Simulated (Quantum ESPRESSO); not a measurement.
Records of electronic-structure calculations. Some values are withheld and marked by numbers in brackets.

**AgCl (Fm-3m): cell and dielectric tensors by ph.x**

Symmetry: Fm-3m, No. 225, cubic system. The conventional cell has a = 5.425 Å, b = 5.425 Å, c = 5.425 Å, α = 90.00°, β = 90.00°, γ = 90.00°. Nearest to Ag lie 6 Cl at 2.71 Å. Nearest to Cl lie 6 Ag at 2.71 Å. Farther neighbours and most contacts between anions are not listed.

```
Ag Cl
1.0
     0.00000    2.71271    2.71271
     2.71271    0.00000    2.71271
     2.71271    2.71271    0.00000
Ag Cl
1 1
Direct
  0.00000 0.00000 0.00000
  0.50000 0.50000 0.50000
```

| Property | Result |
| --- | --- |
| method | Quantum ESPRESSO plane-wave DFT, PBEsol, GBRV 1.5 PBEsol potentials; DFPT dielectric tensors, Born charges and zone-centre modes of the host (and 1 further level or step) |
| program | Quantum ESPRESSO 7.5 |
| settings of one run | pp set GBRV 1.5 PBEsol, k points 8x8x8 Gamma-centred, cutoff 544.228 eV, 17 bands, potential files Cl: cl_pbesol_v1.4.uspp.F.UPF, Ag: ag_pbesol_v1.4.uspp.F.UPF, valence Cl: 7.0, Ag: 19.0 e, potential kinds Cl: us, Ag: us, cell from relaxed with Quantum ESPRESSO at this level in an earlier run |
| cost | 2 runs, 2 min in all on 4 MPI ranks of Arm Neoverse V1, shared host (the runs of this entry) |
| electronic dielectric constant, mean | [2] |
| static dielectric constant, mean | [1] |
| lowest optical mode | 124 cm⁻¹ |
| highest optical mode without the long-range field | 124 cm⁻¹ |

Q: Give the missing entries.

[1] static dielectric constant, mean (AgCl (Fm-3m)): 11.57. The electrons alone screen by 5.56 on average and the ions raise this to 11.57, so the ions give 52 % of the static constant.
[2] electronic dielectric constant, mean (AgCl (Fm-3m)): 5.56. The electrons alone screen by 5.56 on average and the ions raise this to 11.57, so the ions give 52 % of the static constant.

[Logs are printed without paths, hosts, clocks, repeated set-up lines and the standing remarks that a program may print on its own settings, such as how far it seeks lower states.]

[Hosts, paths, dates, database ids (printed as entryN), source tags and the programs' standing remarks are cut or masked in the printed files.]
